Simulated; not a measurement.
# ThSiO4 (I4_1/amd): the host for defect calculations, part 2 of 2

Aim: the runs on the perfect crystal ThSiO4 (I4_1/amd) that a defect calculation needs first.

Plane-wave PAW DFT, PBEsol; single point of the host's primitive cell on a dense mesh (the session's first sound run).

So far: Starting point; Primitive cell on a dense mesh; Self-consistent run; Defect free supercell relaxed from its symmetric sites.

### 5. Defect free supercell relaxed from displaced atoms

This step: plane-wave PAW DFT, PBEsol; relaxation of the defect-free supercell from random displacements, a test of the host's stability.

File pristine.rattled/input.yaml:

```yaml
crystal:
  lattice:
    - [0.0, 7.1297548729, 6.3016058401]
    - [7.1297548729, 0.0, 6.3016058401]
    - [7.1297548729, 7.1297548729, 0.0]
  atoms:
    - { symbol: Th, position: [0.0, 0.0, 0.5] }
    - { symbol: Th, position: [0.25, 0.25, 0.75] }
    - { symbol: Th, position: [0.5, 0.5, 0.0] }
    - { symbol: Th, position: [0.75, 0.75, 0.25] }
    - { symbol: Th, position: [0.125, 0.625, 0.375] }
    - { symbol: Th, position: [0.375, 0.875, 0.625] }
    - { symbol: Th, position: [0.625, 0.125, 0.875] }
    - { symbol: Th, position: [0.875, 0.375, 0.125] }
    - { symbol: Si, position: [0.0, 0.0, 0.0] }
    - { symbol: Si, position: [0.25, 0.25, 0.25] }
    - { symbol: Si, position: [0.5, 0.5, 0.5] }
    - { symbol: Si, position: [0.75, 0.75, 0.75] }
    - { symbol: Si, position: [0.125, 0.625, 0.875] }
    - { symbol: Si, position: [0.375, 0.875, 0.125] }
    - { symbol: Si, position: [0.625, 0.125, 0.375] }
    - { symbol: Si, position: [0.875, 0.375, 0.625] }
    - { symbol: O, position: [0.2448400496, 0.4220704371, 0.2551599504] }
    - { symbol: O, position: [0.4948400496, 0.6720704371, 0.5051599504] }
    - { symbol: O, position: [0.7448400496, 0.9220704371, 0.7551599504] }
    - { symbol: O, position: [0.9948400496, 0.1720704371, 0.0051599504] }
    - { symbol: O, position: [0.1198400496, 0.7970704371, 0.7029295629] }
    - { symbol: O, position: [0.3698400496, 0.0470704371, 0.9529295629] }
    - { symbol: O, position: [0.6198400496, 0.2970704371, 0.2029295629] }
    - { symbol: O, position: [0.8698400496, 0.5470704371, 0.4529295629] }
    - { symbol: O, position: [0.0470704371, 0.3698400496, 0.6301599504] }
    - { symbol: O, position: [0.2970704371, 0.6198400496, 0.8801599504] }
    - { symbol: O, position: [0.5470704371, 0.8698400496, 0.1301599504] }
    - { symbol: O, position: [0.7970704371, 0.1198400496, 0.3801599504] }
    - { symbol: O, position: [0.1720704371, 0.9948400496, 0.8279295629] }
    - { symbol: O, position: [0.4220704371, 0.2448400496, 0.0779295629] }
    - { symbol: O, position: [0.6720704371, 0.4948400496, 0.3279295629] }
    - { symbol: O, position: [0.9220704371, 0.7448400496, 0.5779295629] }
    - { symbol: O, position: [0.0779295629, 0.2551599504, 0.2448400496] }
    - { symbol: O, position: [0.3279295629, 0.5051599504, 0.4948400496] }
    - { symbol: O, position: [0.5779295629, 0.7551599504, 0.7448400496] }
    - { symbol: O, position: [0.8279295629, 0.0051599504, 0.9948400496] }
    - { symbol: O, position: [0.2029295629, 0.8801599504, 0.2970704371] }
    - { symbol: O, position: [0.4529295629, 0.1301599504, 0.5470704371] }
    - { symbol: O, position: [0.7029295629, 0.3801599504, 0.7970704371] }
    - { symbol: O, position: [0.9529295629, 0.6301599504, 0.0470704371] }
    - { symbol: O, position: [0.1301599504, 0.4529295629, 0.8698400496] }
    - { symbol: O, position: [0.3801599504, 0.7029295629, 0.1198400496] }
    - { symbol: O, position: [0.6301599504, 0.9529295629, 0.3698400496] }
    - { symbol: O, position: [0.8801599504, 0.2029295629, 0.6198400496] }
    - { symbol: O, position: [0.0051599504, 0.8279295629, 0.1720704371] }
    - { symbol: O, position: [0.2551599504, 0.0779295629, 0.4220704371] }
    - { symbol: O, position: [0.5051599504, 0.3279295629, 0.6720704371] }
    - { symbol: O, position: [0.7551599504, 0.5779295629, 0.9220704371] }
basis:
  ecutwfc: 420
  xc_grid: 2
hamiltonian:
  xc: pbesol
kpoints:
  mp_grid: { grid: [1, 1, 1] }
scf:
  occupations: { method: fermi_dirac, width: 0.01 }
  max_iter: 80
output:
  forces: true
relax:
  f_tol: 0.01
  max_steps: 120
  random_displacement: { amplitude: 0.08, seed: 502 }
checkpoint:
  write: "../pristine.rattled.run"
  compress: false
  write_wavefunctions: false
  write_every: 100000
```

Launch:

```console
$ dft run input.yaml --threads 4 --pin off --max-ram 7536MiB --backend cpu --events-out ev --progress --plain --runs-dir out
```

Numbers of over 12 decimals in the logs are rounded to 6 here.

Output:

```text
[...]
Crystal: 48 atoms, lattice volume = 640.664 Å³
Basis set: ecut = 420 eV, 12505 PW (Γ), exchange–correlation on 128×128×144 points (8 copies of the dense FFT grid, shifted against one another)
Bands: 208, of which v1, the nominal top of the filled ones, is band 160 counted from 1 (159 counted from 0)
Symmetry: 1 space group operations
k-points: 1
[...]
SCF iter   1: F=—  HF=-127447.016281 eV  |F-HF|=—  |Δ(HF+E_count)|=         —  Δρ=1.47e-2  dr2=1.17e0  ethr=1.77e-3  ⟨swp⟩=6.0  Hψ=865  notcnv=0  defer=1
[...]
SCF iter   7: F=-127446.743683 eV  HF=-127446.743684 eV  |F-HF|=3.25e-7  |Δ(HF+E_count)|=   2.23e-6  Δρ=1.73e-5  dr2=1.92e-6  ethr=7.81e-10  ⟨swp⟩=5.0  Hψ=681  notcnv=0
SCF 1 converged in 7 iterations: F = -127446.743683 eV  dr2 = 1.92e-6
[...]
relax step   1: F+E_penalty+E_count = -127446.74368333 eV  Δ(F+E_penalty+E_count) = +0.000e0 eV  max|allowed force component| = 5.394e0 eV/Å  Δτ_max = 0.0000 Å  (7 SCF iters, dr2 threshold 2.50e-6 eV, accepted)
[...]
relax step   2: F+E_penalty+E_count = -127448.74247812 eV  Δ(F+E_penalty+E_count) = -1.999e0 eV  max|allowed force component| = 2.508e0 eV/Å  Δτ_max = 0.1949 Å  (7 SCF iters, dr2 threshold 1.00e-4 eV, accepted)
relax step   3: F+E_penalty+E_count = -127450.04330705 eV  Δ(F+E_penalty+E_count) = -1.301e0 eV  max|allowed force component| = 6.980e-2 eV/Å  Δτ_max = 0.1206 Å  (6 SCF iters, dr2 threshold 1.00e-4 eV, accepted)
relax step   4: F+E_penalty+E_count = -127450.04649277 eV  Δ(F+E_penalty+E_count) = -3.186e-3 eV  max|allowed force component| = 3.160e-3 eV/Å  Δτ_max = 0.0100 Å  (6 SCF iters, dr2 threshold 3.05e-7 eV, accepted)
iter 1 solved again at ethr=5.06e-11 eV; its pass at ethr=3.10e-3 eV (dr2=1.62e-7 eV) is discarded
[...]
SCF iter   2: F=-127450.046493 eV  HF=-127450.046493 eV  |F-HF|=2.10e-8  |Δ(HF+E_count)|=   3.97e-5  Δρ=2.01e-6  dr2=3.39e-8  ethr=3.13e-11  ⟨swp⟩=2.0  Hψ=680  notcnv=0
SCF 5 converged in 2 iterations: F = -127450.046493 eV  dr2 = 3.39e-8
relax step   5: F+E_penalty+E_count = -127450.04649284 eV  Δ(F+E_penalty+E_count) = -6.541e-8 eV  max|allowed force component| = 3.195e-3 eV/Å  Δτ_max = 0.0000 Å  (2 SCF iters, accepted)
SCF converged after 2 iterations
Free energy (F): -127450.046493 eV
[...]
Internal energy: -127450.046493 eV  (E = F + TS)
E sigma→0 (E₀):  -127450.046493 eV
Fermi energy:    10.076136 eV
[...]
--- Forces (eV/Å), atoms counted from 1 ---
  atom   1  Th     0.00027588    -0.00028514    -0.00054176
  atom   2  Th    -0.00054325     0.00034637    -0.00014499
  atom   3  Th     0.00010228    -0.00080310     0.00041706
  atom   4  Th    -0.00063225    -0.00000207    -0.00014426
  atom   5  Th    -0.00019267     0.00035365     0.00013834
  atom   6  Th    -0.00051302    -0.00011569    -0.00034639
  atom   7  Th     0.00043574     0.00051331     0.00015488
  atom   8  Th    -0.00067434     0.00048009    -0.00012274
  atom   9  Si     0.00059747    -0.00042554     0.00046377
  atom  10  Si     0.00025544    -0.00054616    -0.00004414
  atom  11  Si    -0.00066165    -0.00000510     0.00027596
  atom  12  Si     0.00005370    -0.00042559    -0.00013435
  atom  13  Si    -0.00026240    -0.00089961     0.00049158
  atom  14  Si    -0.00007593     0.00001605    -0.00080319
  atom  15  Si    -0.00107333     0.00026217    -0.00048434
  atom  16  Si     0.00139670     0.00056521    -0.00017689
  atom  17  O      0.00039578     0.00012903     0.00214906
  atom  18  O      0.00041689    -0.00010697     0.00203806
  atom  19  O      0.00009415     0.00000208     0.00085832
  atom  20  O     -0.00013919     0.00073761     0.00197700
  atom  21  O     -0.00029978    -0.00007493     0.00091718
  atom  22  O      0.00021471    -0.00096309     0.00197466
  atom  23  O     -0.00051720    -0.00004367     0.00140475
  atom  24  O      0.00045210    -0.00103485     0.00233805
  atom  25  O      0.00047186     0.00022461     0.00242376
  atom  26  O      0.00012276     0.00143426     0.00319471
  atom  27  O      0.00051292     0.00053579     0.00192525
  atom  28  O     -0.00038108     0.00011840     0.00144955
  atom  29  O      0.00033874    -0.00045955     0.00157760
  atom  30  O      0.00035322    -0.00053254     0.00197745
  atom  31  O      0.00003555    -0.00015213     0.00163469
  atom  32  O     -0.00058644     0.00076198     0.00234469
  atom  33  O     -0.00027870    -0.00063487    -0.00252604
  atom  34  O     -0.00055388     0.00047444    -0.00076791
  atom  35  O     -0.00093022    -0.00046009    -0.00180424
  atom  36  O     -0.00009209    -0.00025233    -0.00189000
  atom  37  O      0.00053495     0.00100067    -0.00242980
  atom  38  O     -0.00093176     0.00051109    -0.00069684
  atom  39  O      0.00071679     0.00071763    -0.00141344
  atom  40  O     -0.00050802     0.00054072    -0.00123701
  atom  41  O     -0.00091318     0.00004647    -0.00276517
  atom  42  O      0.00043334    -0.00055133    -0.00144736
  atom  43  O      0.00017282    -0.00090456    -0.00213241
  atom  44  O      0.00006363    -0.00012634    -0.00233800
  atom  45  O      0.00020569     0.00049296    -0.00180557
  atom  46  O      0.00070473    -0.00042361    -0.00182912
  atom  47  O      0.00056198     0.00018392    -0.00207163
  atom  48  O      0.00096121    -0.00013049    -0.00202176
  max |Σ_I F_I| component: 1.21e-4 eV/Å
--- Relaxed structure (5 steps of the walk, 5 accepted, 0 SCFs on fresh bases) ---
  F+E_penalty+E_count = -127450.04649284 eV   max|allowed force component| = 3.195e-3 eV/Å
  atoms:
    - { symbol: Th, position: [-0.000920, 0.001204, 0.498963] }
    - { symbol: Th, position: [0.248940, 0.251316, 0.749043] }
    - { symbol: Th, position: [0.499068, 0.501191, -0.001017] }
    - { symbol: Th, position: [0.748946, 0.751318, 0.249039] }
    - { symbol: Th, position: [0.124030, 0.626227, 0.373953] }
    - { symbol: Th, position: [0.373988, 0.876279, 0.624070] }
    - { symbol: Th, position: [0.624044, 0.126224, 0.873939] }
    - { symbol: Th, position: [0.873978, 0.376293, 0.124062] }
    - { symbol: Si, position: [-0.001033, 0.001293, -0.000971] }
    - { symbol: Si, position: [0.249083, 0.251191, 0.248982] }
    - { symbol: Si, position: [0.498950, 0.501306, 0.499033] }
    - { symbol: Si, position: [0.749060, 0.751212, 0.748983] }
    - { symbol: Si, position: [0.123969, 0.626293, 0.874061] }
    - { symbol: Si, position: [0.374045, 0.876223, 0.123948] }
    - { symbol: Si, position: [0.623972, 0.126301, 0.374071] }
    - { symbol: Si, position: [0.874041, 0.376220, 0.623940] }
    - { symbol: O, position: [0.243910, 0.423185, 0.254158] }
    - { symbol: O, position: [0.493805, 0.673286, 0.504216] }
    - { symbol: O, position: [0.743927, 0.923194, 0.754152] }
    - { symbol: O, position: [0.993785, 0.173297, 0.004204] }
    - { symbol: O, position: [0.118832, 0.798284, 0.702045] }
    - { symbol: O, position: [0.368891, 0.048214, 0.951943] }
    - { symbol: O, position: [0.618819, 0.298285, 0.202057] }
    - { symbol: O, position: [0.868889, 0.548209, 0.451937] }
    - { symbol: O, position: [0.046019, 0.371058, 0.629136] }
    - { symbol: O, position: [0.295964, 0.621104, 0.879241] }
    - { symbol: O, position: [0.546028, 0.871067, 0.129130] }
    - { symbol: O, position: [0.795959, 0.121156, 0.379243] }
    - { symbol: O, position: [0.170973, 0.996124, 0.827038] }
    - { symbol: O, position: [0.421082, 0.246023, 0.076983] }
    - { symbol: O, position: [0.670938, 0.496154, 0.327022] }
    - { symbol: O, position: [0.921019, 0.746074, 0.576949] }
    - { symbol: O, position: [0.077070, 0.256392, 0.243817] }
    - { symbol: O, position: [0.326926, 0.506488, 0.493893] }
    - { symbol: O, position: [0.577015, 0.756413, 0.743871] }
    - { symbol: O, position: [0.826968, 0.006466, 0.993859] }
    - { symbol: O, position: [0.202021, 0.881427, 0.295914] }
    - { symbol: O, position: [0.451939, 0.131475, 0.546047] }
    - { symbol: O, position: [0.702016, 0.381412, 0.795915] }
    - { symbol: O, position: [0.951945, 0.631472, 0.046042] }
    - { symbol: O, position: [0.129151, 0.454294, 0.868887] }
    - { symbol: O, position: [0.379227, 0.704193, 0.118820] }
    - { symbol: O, position: [0.629191, 0.954273, 0.368913] }
    - { symbol: O, position: [0.879230, 0.204209, 0.618785] }
    - { symbol: O, position: [0.004147, 0.829280, 0.171010] }
    - { symbol: O, position: [0.254260, 0.079177, 0.420966] }
    - { symbol: O, position: [0.504151, 0.329277, 0.670998] }
    - { symbol: O, position: [0.754261, 0.579182, 0.920949] }
```

Wall time 11 s (4 threads of Arm Neoverse V2, shared host); peak memory 0.71 GiB.

Step by step:

```
step  energy less that of the first step (eV)  largest force component (eV/Å)
   1                                   0.0000                          5.3943
   2                                  -1.9988                          2.5078
   3                                  -3.2996                          0.0698
   4                                  -3.3028                          0.0032
   5                                  -3.3028                          0.0032
```

The relaxation ends 69 meV an atom lower than the displaced start, with a largest force component of 0.0032 eV/Å.

### 6. What came out

```json
{
 "supercell relaxed in its symmetry less the displaced and relaxed one": "0.000 eV",
 "energy an atom at the zone centre alone less that on the dense mesh": "0.000 eV"
}
```

What this shows: Step 5: The energy fell by 3.303 eV from the randomly displaced start; the atoms end within 0.005 Å of the sites as typed, once the mean shift is taken out. The displaced cell ends within 0.01 eV of the symmetric one relaxed in its symmetry, so no lower structure shows in this supercell. All at zero temperature.

[Logs are printed without paths, hosts, clocks, repeated set-up lines and the standing remarks that a program may print on its own settings, such as how far it seeks lower states.]

[Hosts, paths, dates, database ids (printed as entryN), source tags and the programs' standing remarks are cut or masked in the printed files.]

[Runs of the host that timed out are not shown.]

[For some hosts the program warned that the k-mesh of the response run may be too coarse for force constants and the static dielectric constant; such warnings are not always shown.]
